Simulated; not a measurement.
**Sn_Zn in ZnS (F-43m), charge −1**

Wanted: the geometry of Sn_Zn at charge −1 in ZnS (F-43m), and the states that it brings. We take a cell of 54 host atoms with 1 Zn taken out and 1 Sn put in.

Main program and level: unnamed code; plane-wave PAW DFT, r2SCAN; relaxation and single points of a defect supercell at fixed charge in a uniform background.

## (1) Set-up

The cell holds 54 atoms: 26 Zn, 27 S and 1 Sn. Its edges and angles: a = 11.435 Å, b = 11.435 Å, c = 11.435 Å, α = 60.0°, β = 60.0°, γ = 60.0°. It derives from ZnS (space group F-43m). Nearest the centre at fractional (0.667, 0.333, 0.667): Sn47 at 0.00 Å, S22 at 2.33 Å, S40 at 2.33 Å, S24 at 2.33 Å, S28 at 2.33 Å, Zn43 at 3.81 Å, Zn35 at 3.81 Å, Zn11 at 3.81 Å. The cell carries charge −1.

Screening for the image-charge correction: ε∞ = 6.09, ε0 = 9.21, computed on the host (DFPT, PBEsol, on the r2SCAN cell), and a cell off the functional's own equilibrium shifts the ionic part.

The cell's shortest repeat is 11.4 Å.

The total moment is held at 1 μB.

## (2) Geometry, r2SCAN

Random displacements of about 0.05 Å break the site symmetry at the start, so that the relaxation can reach a distorted minimum if there is one. Forces are taken at one point at (¼, ¼, ¼). The cell holds 1 electron more than the neutral one, with a uniform background that keeps it neutral on the whole. The electron count is odd, so at least one spin is unpaired; this run locks the moment at 1 μB.

The input, qm1_M1.relax/input.yaml:

```yaml
crystal:
  lattice:
    - [0.0, 8.08548368, 8.08548368]
    - [8.08548368, 0.0, 8.08548368]
    - [8.08548368, 8.08548368, 0.0]
  atoms:
    - { symbol: Zn, position: [0.0, 0.0, 0.0] }
    - { symbol: S, position: [0.25, 0.25, 0.25] }
    - { symbol: Zn, position: [0.0, 0.0, 0.33333333] }
    - { symbol: S, position: [0.25, 0.25, 0.58333333] }
    - { symbol: Zn, position: [0.0, 0.0, 0.66666667] }
    - { symbol: S, position: [0.25, 0.25, 0.91666667] }
    - { symbol: Zn, position: [0.0, 0.33333333, 0.0] }
    - { symbol: S, position: [0.25, 0.58333333, 0.25] }
    - { symbol: Zn, position: [0.0, 0.33333333, 0.33333333] }
    - { symbol: S, position: [0.25, 0.58333333, 0.58333333] }
    - { symbol: Zn, position: [0.0, 0.33333333, 0.66666667] }
    - { symbol: S, position: [0.25, 0.58333333, 0.91666667] }
    - { symbol: Zn, position: [0.0, 0.66666667, 0.0] }
    - { symbol: S, position: [0.25, 0.91666667, 0.25] }
    - { symbol: Zn, position: [0.0, 0.66666667, 0.33333333] }
    - { symbol: S, position: [0.25, 0.91666667, 0.58333333] }
    - { symbol: Zn, position: [0.0, 0.66666667, 0.66666667] }
    - { symbol: S, position: [0.25, 0.91666667, 0.91666667] }
    - { symbol: Zn, position: [0.33333333, 0.0, 0.0] }
    - { symbol: S, position: [0.58333333, 0.25, 0.25] }
    - { symbol: Zn, position: [0.33333333, 0.0, 0.33333333] }
    - { symbol: S, position: [0.58333333, 0.25, 0.58333333] }
    - { symbol: Zn, position: [0.33333333, 0.0, 0.66666667] }
    - { symbol: S, position: [0.58333333, 0.25, 0.91666667] }
    - { symbol: Zn, position: [0.33333333, 0.33333333, 0.0] }
    - { symbol: S, position: [0.58333333, 0.58333333, 0.25] }
    - { symbol: Zn, position: [0.33333333, 0.33333333, 0.33333333] }
    - { symbol: S, position: [0.58333333, 0.58333333, 0.58333333] }
    - { symbol: Zn, position: [0.33333333, 0.33333333, 0.66666667] }
    - { symbol: S, position: [0.58333333, 0.58333333, 0.91666667] }
    - { symbol: Zn, position: [0.33333333, 0.66666667, 0.0] }
    - { symbol: S, position: [0.58333333, 0.91666667, 0.25] }
    - { symbol: Zn, position: [0.33333333, 0.66666667, 0.33333333] }
    - { symbol: S, position: [0.58333333, 0.91666667, 0.58333333] }
    - { symbol: Zn, position: [0.33333333, 0.66666667, 0.66666667] }
    - { symbol: S, position: [0.58333333, 0.91666667, 0.91666667] }
    - { symbol: Zn, position: [0.66666667, 0.0, 0.0] }
    - { symbol: S, position: [0.91666667, 0.25, 0.25] }
    - { symbol: Zn, position: [0.66666667, 0.0, 0.33333333] }
    - { symbol: S, position: [0.91666667, 0.25, 0.58333333] }
    - { symbol: Zn, position: [0.66666667, 0.0, 0.66666667] }
    - { symbol: S, position: [0.91666667, 0.25, 0.91666667] }
    - { symbol: Zn, position: [0.66666667, 0.33333333, 0.0] }
    - { symbol: S, position: [0.91666667, 0.58333333, 0.25] }
    - { symbol: Zn, position: [0.66666667, 0.33333333, 0.33333333] }
    - { symbol: S, position: [0.91666667, 0.58333333, 0.58333333] }
    - { symbol: Sn, position: [0.66666667, 0.33333333, 0.66666667] }
    - { symbol: S, position: [0.91666667, 0.58333333, 0.91666667] }
    - { symbol: Zn, position: [0.66666667, 0.66666667, 0.0] }
    - { symbol: S, position: [0.91666667, 0.91666667, 0.25] }
    - { symbol: Zn, position: [0.66666667, 0.66666667, 0.33333333] }
    - { symbol: S, position: [0.91666667, 0.91666667, 0.58333333] }
    - { symbol: Zn, position: [0.66666667, 0.66666667, 0.66666667] }
    - { symbol: S, position: [0.91666667, 0.91666667, 0.91666667] }
  host:
    repeats: [3, 3, 3]
    atoms:
      - { symbol: Zn, position: [0.0, 0.0, 0.0] }
      - { symbol: S, position: [0.75, 0.75, 0.75] }
total_charge: -1
basis:
  ecutwfc: 500
  xc_grid: 2
hamiltonian:
  xc: r2scan
  pseudopotentials: { kind: paw, paw: { folder: soft_1 } }
kpoints:
  mp_grid: { grid: [1, 1, 1], shift: [0.25, 0.25, 0.25] }
magnetization:
  spin_polarized: true
  initial_magnetization: 1
  spin_locking: { lock_magnetization: hard }
scf:
  occupations: { method: fixed }
  max_iter: 100
output:
  forces: true
  charged_corrections:
    epsilon: 6.09
    static_epsilon: 9.21
    defect_position: [0.666667, 0.333333, 0.666667]
relax:
  f_tol: 0.02
  max_steps: 80
  random_displacement: { amplitude: 0.05, seed: 998 }
checkpoint:
  write: "../qm1_M1.relax.run"
  compress: false
  write_wavefunctions: true
  write_every: 100000
```

Started as:

```console
> dft run input.yaml --threads 4 --pin off --max-ram 15073MiB --backend cpu --events-out ev --progress --plain --runs-dir out
```

Numbers of over 12 decimals in the logs are rounded to 6 here.

The log of the run:

```text
[... repeated set-up lines and file paths are left out, and long positions are rounded to six places ...]
Warning: This run holds its total moment fixed (magnetization.spin_locking.lock_magnetization: hard) and mixes its density by anderson or broyden (scf.mixing.algorithm, typed or taken by auto). [...]
Engine: dft, aarch64-unknown-linux-gnu
Pseudopotentials: kind: paw
Pseudopotential: Zn, paw, valence charge 12, recommended cutoff 500 eV (meta_gga), soft_1/Zn.paw
Pseudopotential: S, paw, valence charge 6, recommended cutoff 500 eV (meta_gga), soft_1/S.paw
Pseudopotential: Sn, paw, valence charge 14, recommended cutoff 500 eV (meta_gga), soft_1/Sn.paw
Functional definition: r2SCAN
  parameter k0 = 0.174
  parameter k1 = 0.065
  parameter a1 = 4.9479
  exchange = r2scan_x(k0 = k0, k1 = k1, a1 = a1)
  correlation = r2scan_c
Crystal: 54 atoms, lattice volume = 1057.178 Å³
Basis set: ecut = 500 eV, 26813 PW (Γ), exchange–correlation on 180×180×180 points (8 copies of the dense FFT grid, shifted against one another)
Bands: 299, of which v1, the nominal top of the filled ones, is band 245 counted from 1 (244 counted from 0)
Symmetry: 1 space group operations
k-points: 1
Non-local potential: Zn, projectors of the file, l = 0: 2, l = 1: 2, l = 2: 3, l = 3: 1
Non-local potential: S, projectors of the file, l = 0: 2, l = 1: 2, l = 2: 1
Non-local potential: Sn, projectors of the file, l = 0: 2, l = 1: 2, l = 2: 2, l = 3: 1
PAW form: soft (Blöchl's): semilocal exchange-correlation on the pseudo side does not see the compensation charge
PAW frozen core: Zn, regenerated for the run's functional (the file was generated under x = pbe(κ = 0.804, μ = 0.219515), c = pbe(β = 0.066725))
PAW frozen core: S, regenerated for the run's functional (the file was generated under x = pbe(κ = 0.804, μ = 0.219515), c = pbe(β = 0.066725))
PAW frozen core: Sn, regenerated for the run's functional (the file was generated under x = pbe(κ = 0.804, μ = 0.219515), c = pbe(β = 0.066725))
PAW one-centre angular grid: Zn, 590 points (default); XC on 160 Gauss nodes
PAW one-centre angular grid: S, 302 points (default); XC on 160 Gauss nodes
PAW one-centre angular grid: Sn, 590 points (default); XC on 160 Gauss nodes
Initial density: superposition of atomic densities (chi_scale 0.1, normalization cell, long waves kept (reshape's long-wave potential 0.18 eV rms))
Starting moments: Σ|m| = 1 μB on 54 of 54 sites
Initial wavefunctions: pseudopotential atomic-orbital guess
Functional: x = r2scan, c = r2scan; τ floored in thin density (d = 2e-4 eV/Å³)
SCF iter   1: F=—  HF=-117000.359465 eV  |F-HF|=—  |Δ(HF+E_count)|=         —  Δρ=2.44e-2 (↑2.23e-2 ↓2.44e-2)  dr2=1.77e1  dr2_τ=1.10e-1  dr2_m=2.23e-2  M=1.000 μB ∫|m|=1.009 μB  β_m=1.20  ethr=3.10e-3  ⟨swp⟩=5.0  Hψ=2198  notcnv=0  defer=92
preconditioner: auto → Resta (q_TF=auto, 2.399 Å⁻¹)  ε∞=5.4  [insulator: Δε(μ)=0.283 eV  Ē_g=12.080 eV  n_scr=258 (ndim 8)  ℏωp=25.3 eV  f_vac=0.000  ε∞_Penn≈5.4]
spin=Collinear: Resta preconditioning applied to the charge; magnetization (m = ρ↑ − ρ↓) channel mixes plain (no charge-response kernel on spin).
SCF iter   2: F=—  HF=-116999.209704 eV  |F-HF|=—  |Δ(HF+E_count)|=    1.15e0  Δρ=1.43e-2 (↑1.43e-2 ↓1.41e-2)  dr2=7.18e0  dr2_τ=1.06e-2  dr2_m=8.60e-4  M=1.000 μB ∫|m|=1.101 μB  β_m=1.20  ethr=3.10e-3  ⟨swp⟩=3.0  Hψ=1094  notcnv=0  defer=97  κ⁻¹=1.0e0(r=1)
SCF iter   3: F=—  HF=-116998.907069 eV  |F-HF|=—  |Δ(HF+E_count)|=   3.03e-1  Δρ=5.49e-3 (↑5.35e-3 ↓5.49e-3)  dr2=1.08e0  dr2_τ=2.99e-3  dr2_m=2.85e-3  M=1.000 μB ∫|m|=1.176 μB  β_m=1.20  ethr=1.47e-3  ⟨swp⟩=4.5  Hψ=1011  notcnv=0  defer=103  κ⁻¹=3.3e-2(r=2)
SCF iter   4: F=—  HF=-116998.922532 eV  |F-HF|=—  |Δ(HF+E_count)|=   1.55e-2  Δρ=2.23e-3 (↑2.23e-3 ↓2.17e-3)  dr2=2.05e-1  dr2_τ=7.95e-4  dr2_m=1.28e-3  M=1.000 μB ∫|m|=1.134 μB  β_m=1.20  ethr=2.21e-4  ⟨swp⟩=3.0  Hψ=1143  notcnv=0  defer=105  κ⁻¹=8.5e-3(r=3)
SCF iter   5: F=—  HF=-116998.956328 eV  |F-HF|=—  |Δ(HF+E_count)|=   3.38e-2  Δρ=1.17e-3 (↑1.17e-3 ↓1.06e-3)  dr2=4.93e-2  dr2_τ=2.11e-4  dr2_m=3.41e-4  M=1.000 μB ∫|m|=1.113 μB  β_m=1.20  ethr=4.19e-5  ⟨swp⟩=3.0  Hψ=995  notcnv=0  defer=105  κ⁻¹=5.2e-3(r=4)
SCF iter   6: F=—  HF=-116998.966665 eV  |F-HF|=—  |Δ(HF+E_count)|=   1.03e-2  Δρ=6.71e-4 (↑5.92e-4 ↓6.71e-4)  dr2=1.14e-2  dr2_τ=4.51e-5  dr2_m=6.37e-5  M=1.000 μB ∫|m|=1.116 μB  β_m=1.20  ethr=1.01e-5  ⟨swp⟩=3.5  Hψ=993  notcnv=0  defer=105  κ⁻¹=3.7e-4(r=5)
SCF iter   7: F=—  HF=-116998.967403 eV  |F-HF|=—  |Δ(HF+E_count)|=   7.38e-4  Δρ=3.80e-4 (↑3.80e-4 ↓3.26e-4)  dr2=3.49e-3  dr2_τ=1.40e-5  dr2_m=4.15e-5  M=1.000 μB ∫|m|=1.123 μB  β_m=1.20  ethr=2.33e-6  ⟨swp⟩=2.0  Hψ=993  notcnv=0  defer=105  κ⁻¹=2.1e-4(r=6)
SCF iter   8: F=—  HF=-116998.968586 eV  |F-HF|=—  |Δ(HF+E_count)|=   1.18e-3  Δρ=1.10e-4 (↑1.10e-4 ↓1.10e-4)  dr2=3.73e-4  dr2_τ=2.13e-6  dr2_m=4.33e-6  M=1.000 μB ∫|m|=1.126 μB  β_m=1.20  ethr=7.14e-7  ⟨swp⟩=2.0  Hψ=1091  notcnv=0  defer=105  κ⁻¹=1.6e-5(r=7)
SCF iter   9: F=—  HF=-116998.968868 eV  |F-HF|=—  |Δ(HF+E_count)|=   2.82e-4  Δρ=7.20e-5 (↑7.20e-5 ↓7.19e-5)  dr2=1.42e-4  dr2_τ=6.72e-7  dr2_m=8.49e-7  M=1.000 μB ∫|m|=1.123 μB  β_m=1.20  ethr=7.63e-8  ⟨swp⟩=2.0  Hψ=989  notcnv=0  defer=105  κ⁻¹=4.6e-6(r=8)
SCF iter  10: F=—  HF=-116998.968963 eV  |F-HF|=—  |Δ(HF+E_count)|=   9.49e-5  Δρ=3.03e-5 (↑2.94e-5 ↓3.03e-5)  dr2=2.97e-5  dr2_τ=1.50e-7  dr2_m=3.85e-7  M=1.000 μB ∫|m|=1.122 μB  β_m=1.20  ethr=2.90e-8  ⟨swp⟩=2.0  Hψ=989  notcnv=0  defer=105  κ⁻¹=1.8e-6(r=8)
SCF iter  11: F=—  HF=-116998.968949 eV  |F-HF|=—  |Δ(HF+E_count)|=   1.43e-5  Δρ=1.58e-5 (↑1.58e-5 ↓1.57e-5)  dr2=9.12e-6  dr2_τ=5.68e-8  dr2_m=6.80e-8  M=1.000 μB ∫|m|=1.123 μB  β_m=1.20  ethr=2.04e-9  ⟨swp⟩=4.5  Hψ=2064  notcnv=0  κ⁻¹=3.3e-6(r=8)
SCF iter  12: F=—  HF=-116998.968941 eV  |F-HF|=—  |Δ(HF+E_count)|=   8.01e-6  Δρ=7.20e-6 (↑7.20e-6 ↓6.97e-6)  dr2=6.76e-7  dr2_τ=9.19e-9  dr2_m=7.54e-8  M=1.000 μB ∫|m|=1.123 μB  β_m=1.20  ethr=1.86e-9  ⟨swp⟩=4.0  Hψ=2009  notcnv=0  κ⁻¹=7.1e-6(r=8)
SCF iter  13: F=-116998.968943 eV  HF=-116998.968942 eV  |F-HF|=1.31e-6  |Δ(HF+E_count)|=   1.42e-6  Δρ=5.50e-6 (↑5.50e-6 ↓5.47e-6)  dr2=4.24e-7  dr2_τ=2.02e-9  dr2_m=4.32e-9  M=1.000 μB ∫|m|=1.123 μB  ethr=1.38e-10  ⟨swp⟩=4.0  Hψ=1787  notcnv=0
SCF 1 converged in 13 iterations: F = -116998.968943 eV  dr2 = 4.24e-7
  greatest PAW one-centre occupation: 0.991 electrons in one spin orbital (limit 2), on the Sn atom at site 46 (counted from 0), in its partial waves of l = 2
[...]
relax step  13: F+E_penalty+E_count = -117002.14680441 eV  Δ(F+E_penalty+E_count) = -4.947e-4 eV  max|allowed force component| = 4.201e-2 eV/Å  Δτ_max = 0.0280 Å  (9 SCF iters, dr2 threshold 2.09e-6 eV, accepted)
relax step  14: F+E_penalty+E_count = -117002.14782762 eV  Δ(F+E_penalty+E_count) = -1.023e-3 eV  max|allowed force component| = 3.707e-3 eV/Å  Δτ_max = 0.0181 Å  (8 SCF iters, dr2 threshold 1.29e-6 eV, accepted)
iter 1 solved again at ethr=5.58e-11 eV; its pass at ethr=3.10e-3 eV (dr2=2.73e-7 eV) is discarded
SCF iter   1: F=—  HF=-117002.147828 eV  |F-HF|=—  |Δ(HF+E_count)|=         —  Δρ=2.87e-6 (↑2.78e-6 ↓2.87e-6)  dr2=2.72e-7  dr2_τ=1.67e-9  dr2_m=3.41e-9  M=1.000 μB ∫|m|=1.120 μB  β_m=1.20  ethr=5.58e-11  ⟨swp⟩=1.0  Hψ=1520  notcnv=0  defer=105
SCF iter   2: F=—  HF=-117002.147828 eV  |F-HF|=—  |Δ(HF+E_count)|=   4.97e-8  Δρ=2.14e-6 (↑2.14e-6 ↓2.12e-6)  dr2=1.73e-7  dr2_τ=8.92e-10  dr2_m=1.55e-10  M=1.000 μB ∫|m|=1.120 μB  β_m=1.20  ethr=5.57e-11  ⟨swp⟩=2.0  Hψ=985  notcnv=0  defer=105  κ⁻¹=1.0e0(r=1)
SCF iter   3: F=—  HF=-117002.147828 eV  |F-HF|=—  |Δ(HF+E_count)|=   6.83e-8  Δρ=7.47e-7 (↑7.47e-7 ↓7.28e-7)  dr2=2.89e-8  dr2_τ=1.03e-10  dr2_m=8.89e-10  M=1.000 μB ∫|m|=1.120 μB  β_m=1.20  ethr=2.04e-11  ⟨swp⟩=3.0  Hψ=2080  notcnv=0  κ⁻¹=6.1e-2(r=2)
SCF iter   4: F=-117002.147828 eV  HF=-117002.147828 eV  |F-HF|=1.83e-9  |Δ(HF+E_count)|=   1.04e-8  Δρ=4.57e-7 (↑4.14e-7 ↓4.57e-7)  dr2=1.00e-8  dr2_τ=2.85e-11  dr2_m=1.07e-10  M=1.000 μB ∫|m|=1.120 μB  ethr=5.90e-12  ⟨swp⟩=3.5  Hψ=1581  notcnv=0
SCF 15 converged in 4 iterations: F = -117002.147828 eV  dr2 = 1.00e-8
relax step  15: F+E_penalty+E_count = -117002.14782768 eV  Δ(F+E_penalty+E_count) = -6.228e-8 eV  max|allowed force component| = 3.725e-3 eV/Å  Δτ_max = 0.0000 Å  (4 SCF iters, accepted)
NSCF: frozen V_eff on 1 k-points
the band table was solved once a step of the walk had ended and its energy, with any forces and stress, was formed, with the checks that follow a solve (2622 applications of the Hamiltonian). They found nothing against the state; [...]
iter 1 solved again at ethr=2.04e-12 eV; its pass at ethr=3.10e-3 eV (dr2=1.00e-8 eV) is discarded
SCF iter   1: F=—  HF=-117002.147828 eV  |F-HF|=—  |Δ(HF+E_count)|=         —  Δρ=4.57e-7 (↑4.15e-7 ↓4.57e-7)  dr2=1.00e-8  dr2_τ=2.85e-11  dr2_m=1.07e-10  M=1.000 μB ∫|m|=1.120 μB  β_m=1.20  ethr=2.04e-12  ⟨swp⟩=2.0  Hψ=2129  notcnv=0
SCF iter   2: F=-117002.147828 eV  HF=-117002.147828 eV  |F-HF|=9.46e-10  |Δ(HF+E_count)|=  2.91e-11  Δρ=3.22e-7 (↑3.22e-7 ↓3.14e-7)  dr2=6.50e-9  dr2_τ=1.59e-11  dr2_m=6.34e-12  M=1.000 μB ∫|m|=1.120 μB  ethr=2.04e-12  ⟨swp⟩=3.0  Hψ=1309  notcnv=0
SCF 16 converged in 2 iterations: F = -117002.147828 eV  dr2 = 6.50e-9
NSCF: frozen V_eff on 1 k-points
the band table was solved once a step of the walk had ended and its energy, with any forces and stress, was formed, with the checks that follow a solve (1814 applications of the Hamiltonian). They found nothing against the state; [...]
SCF converged after 2 iterations
Stability not checked: this state was not tested for a lower state beside it, because the mixer in use, unlike msr1, does not test its closes by its own steps (another_mixer; see scf.mixing.algorithm and scf.lower_state_search)
Magnetization: 1.0000 μB (245.0000 up, 244.0000 down)
Absolute magnetization: 1.1339 μB (∫|ρ↑−ρ↓|, with the PAW one-centre terms)
Spin contamination: 0.0049 ħ² per cell (⟨S²⟩ above its minimum at these occupations)
Per-site moments (μB) at R_I (Å): [(0.00402086, 0.958307), (-0.000343898, 0.950497), (0.000232468, 0.961967), [... 51 left out ...]
Free energy (F): -117002.147828 eV
Harris-Foulkes:  -117002.147828 eV  (|F-HF|=9.46e-10)
Internal energy: -117002.147828 eV  (E = F + TS)
E sigma→0 (E₀):  -117002.147828 eV
Fermi energy:    8.542968 (↑ 8.542968, ↓ 6.859831) eV
--- Per-component energies (eV) ---
  E_band       = -93.939033
  E_kinetic    = 6855.201446
  E_local      = -60307.786853  (includes V_loc(G=0)·N_el)
  E_nonlocal   = 22566.690410
  E_hartree    = 23203.400295
  E_xc         = -4218.166996
  E_vxc        = -3849.350809  (∫ρ·V_xc dr)
  E_paw        = -70881.099511  (= ΣΔE_a)
  E_vpaw       = -11953.698517  (= ΣTr[D̂ρ^β])
  E_aug_tail   = 0.001926  (compensation charges beyond the density's cutoff)
  E_vtau       = 188.201175  (kinetic-family band-sum trace: ∫τ·v_τ [+ j·A + Jᵃ·Aᵃ] dr)
  E_ewald      = -34213.412127
  E_core_change = -6.976419  (= ΣΔE_core)
  E_smearing   = -0.000000  (= −TS)
  E_closure    = -0.000000  (closes the sum)
  E_deformation_potential = -12.111671  (in the stress; not in F)
  Σ components = -117002.147828   (vs F -117002.147828, Δ=0.00e0)
--- Forces (eV/Å), atoms counted from 1 ---
  atom   1  Zn    -0.00081794     0.00001443    -0.00091193
  atom   2  S     -0.00132072    -0.00043383    -0.00120787
  [... 8 atoms left out ...]
  atom  11  Zn     0.00028645     0.00265190     0.00252979
  [... 10 atoms left out ...]
  atom  22  S     -0.00112912    -0.00134193    -0.00151206
  [... 1 atom left out ...]
  atom  24  S     -0.00230394    -0.00275400    -0.00195302
  atom  25  Zn     0.00106080    -0.00224743    -0.00065232
  [... 2 atoms left out ...]
  atom  28  S     -0.00250448    -0.00054671    -0.00369423
  [... 6 atoms left out ...]
  atom  35  Zn     0.00141835    -0.00119421    -0.00287436
  [... 4 atoms left out ...]
  atom  40  S      0.00120771    -0.00305786    -0.00354963
  [... 2 atoms left out ...]
  atom  43  Zn     0.00209566     0.00221026     0.00092420
  [... 3 atoms left out ...]
  atom  47  Sn    -0.00177132     0.00002710     0.00094580
  [... 5 atoms left out ...]
  atom  53  Zn     0.00292439     0.00103910     0.00313932
  [... 1 atom left out ...]
  max |Σ_I F_I| component: 1.33e-3 eV/Å
--- Charged-cell corrections in eV (Makov–Payne, q = -1.000 e, ε = 9.210) ---
  F (periodic)     = -117002.147828  (uncorrected; the corrections below are reported, never added to it)
  E_corr1          = +0.221642  (monopole, q²α_M/2εL)
  F Makov-Payne    = -117001.926185  (F + E_corr1; no measured alignment; for a localised charge, not one spread in a band: unchecked)
  no potential alignment in this run, which stands beside a crystal: run the host's input off dft write-host-input, and read the two finished runs by dft place-levels (neither reads a slab, a wire or a sheet, whose cell leaves a vacuum)
--- Band table (eV) ---
  k-point 0 ↑: bands = ["-14.3191", "-14.3190", "-14.1952", "-14.1952", [... 291 left out ...] "12.9095", "12.9834", "13.0197", "13.0198"]
  k-point 0 ↓: bands = ["-14.3006", "-14.3005", "-14.1209", "-14.1209", [... 291 left out ...] "12.9161", "13.0267", "13.0352", "13.0353"]
--- Relaxed structure (15 steps of the walk, 14 accepted, 0 SCFs on fresh bases) ---
  F+E_penalty+E_count = -117002.14782768 eV   max|allowed force component| = 3.725e-3 eV/Å
  atoms:
    - { symbol: Zn, position: [-0.000325, -0.001699, -0.001577] }
    - { symbol: S, position: [0.250396, 0.249710, 0.249070] }
    [... 8 atoms left out ...]
    - { symbol: Zn, position: [0.002364, 0.333072, 0.664781] }
    [... 10 atoms left out ...]
    - { symbol: S, position: [0.588157, 0.255197, 0.586924] }
    [... 1 atom left out ...]
    - { symbol: S, position: [0.563486, 0.230549, 0.962819] }
    - { symbol: Zn, position: [0.324097, 0.332438, 0.002473] }
    [... 2 atoms left out ...]
    - { symbol: S, position: [0.563411, 0.631263, 0.562181] }
    [... 6 atoms left out ...]
    - { symbol: Zn, position: [0.324070, 0.670776, 0.664154] }
    [... 4 atoms left out ...]
    - { symbol: S, position: [0.964307, 0.230430, 0.562119] }
    [... 2 atoms left out ...]
    - { symbol: Zn, position: [0.665995, 0.333042, 0.001239] }
    [... 3 atoms left out ...]
    - { symbol: Sn, position: [0.697308, 0.364301, 0.695890] }
    [... 5 atoms left out ...]
    - { symbol: Zn, position: [0.666028, 0.669394, 0.664798] }
    [... 1 atom left out ...]
```

It took 17 min on 4 threads of Arm Neoverse V1, shared host; peak memory 5 GiB; 67 min of CPU time.

Relaxation path:

```csv
step,energy less that of the first step (eV),largest force component (eV/Å)
1,0.0000,2.7528
2,-2.1555,1.1838
3,-2.8722,0.1834
4,-2.9675,0.2235
5,-3.0516,0.2131
6,-3.1126,0.1336
7,-3.1481,0.1054
8,-3.1701,0.0955
9,-3.1773,0.0528
10,-3.1773,0.0488
11,-3.1773,0.0528
12,-3.1774,0.0492
13,-3.1779,0.0420
14,-3.1789,0.0037
15,-3.1789,0.0037
```

Relaxation step 10 was tried and not accepted.

The atoms that moved most (Å, from the sites as typed, ahead of the random displacement, the mean shift of all atoms taken out):

```csv
atom,dx,dy,dz,length
Sn47,0.490,0.491,0.492,0.850
S40,-0.326,0.220,0.220,0.451
S28,0.220,-0.326,0.220,0.450
S24,0.219,0.219,-0.324,0.449
S22,0.075,0.075,0.074,0.129
Zn9,-0.089,-0.048,0.017,0.103
Zn5,-0.089,0.016,-0.048,0.102
Zn35,0.016,-0.089,-0.048,0.102
```

The largest force component ends at 0.0037 eV/Å, within the tolerance of 0.02 eV/Å. The energy fell by 3.18 eV, counted from the randomly displaced start.

Neighbours of Sn47 at the end:

```csv
atom,distance (Å)
S24,2.645
S28,2.646
S40,2.646
S22,3.055
Zn11,3.172
Zn53,3.172
Zn43,3.174
S46,3.747
S42,3.748
S30,3.748
```

(Continued in part 2 of 2.)

[Logs are printed without paths, hosts, clocks, repeated set-up lines and the standing remarks that a program may print on its own settings, such as how far it seeks lower states.]

[Hosts, paths, dates, database ids (printed as entryN), source tags and the programs' standing remarks are cut or masked in the printed files.]

[A defect's name tells the site on which it was built; relaxed atoms can leave that site.]

[For some hosts the program warned that the k-mesh of the response run may be too coarse for force constants and the static dielectric constant; such warnings are not shown here.]
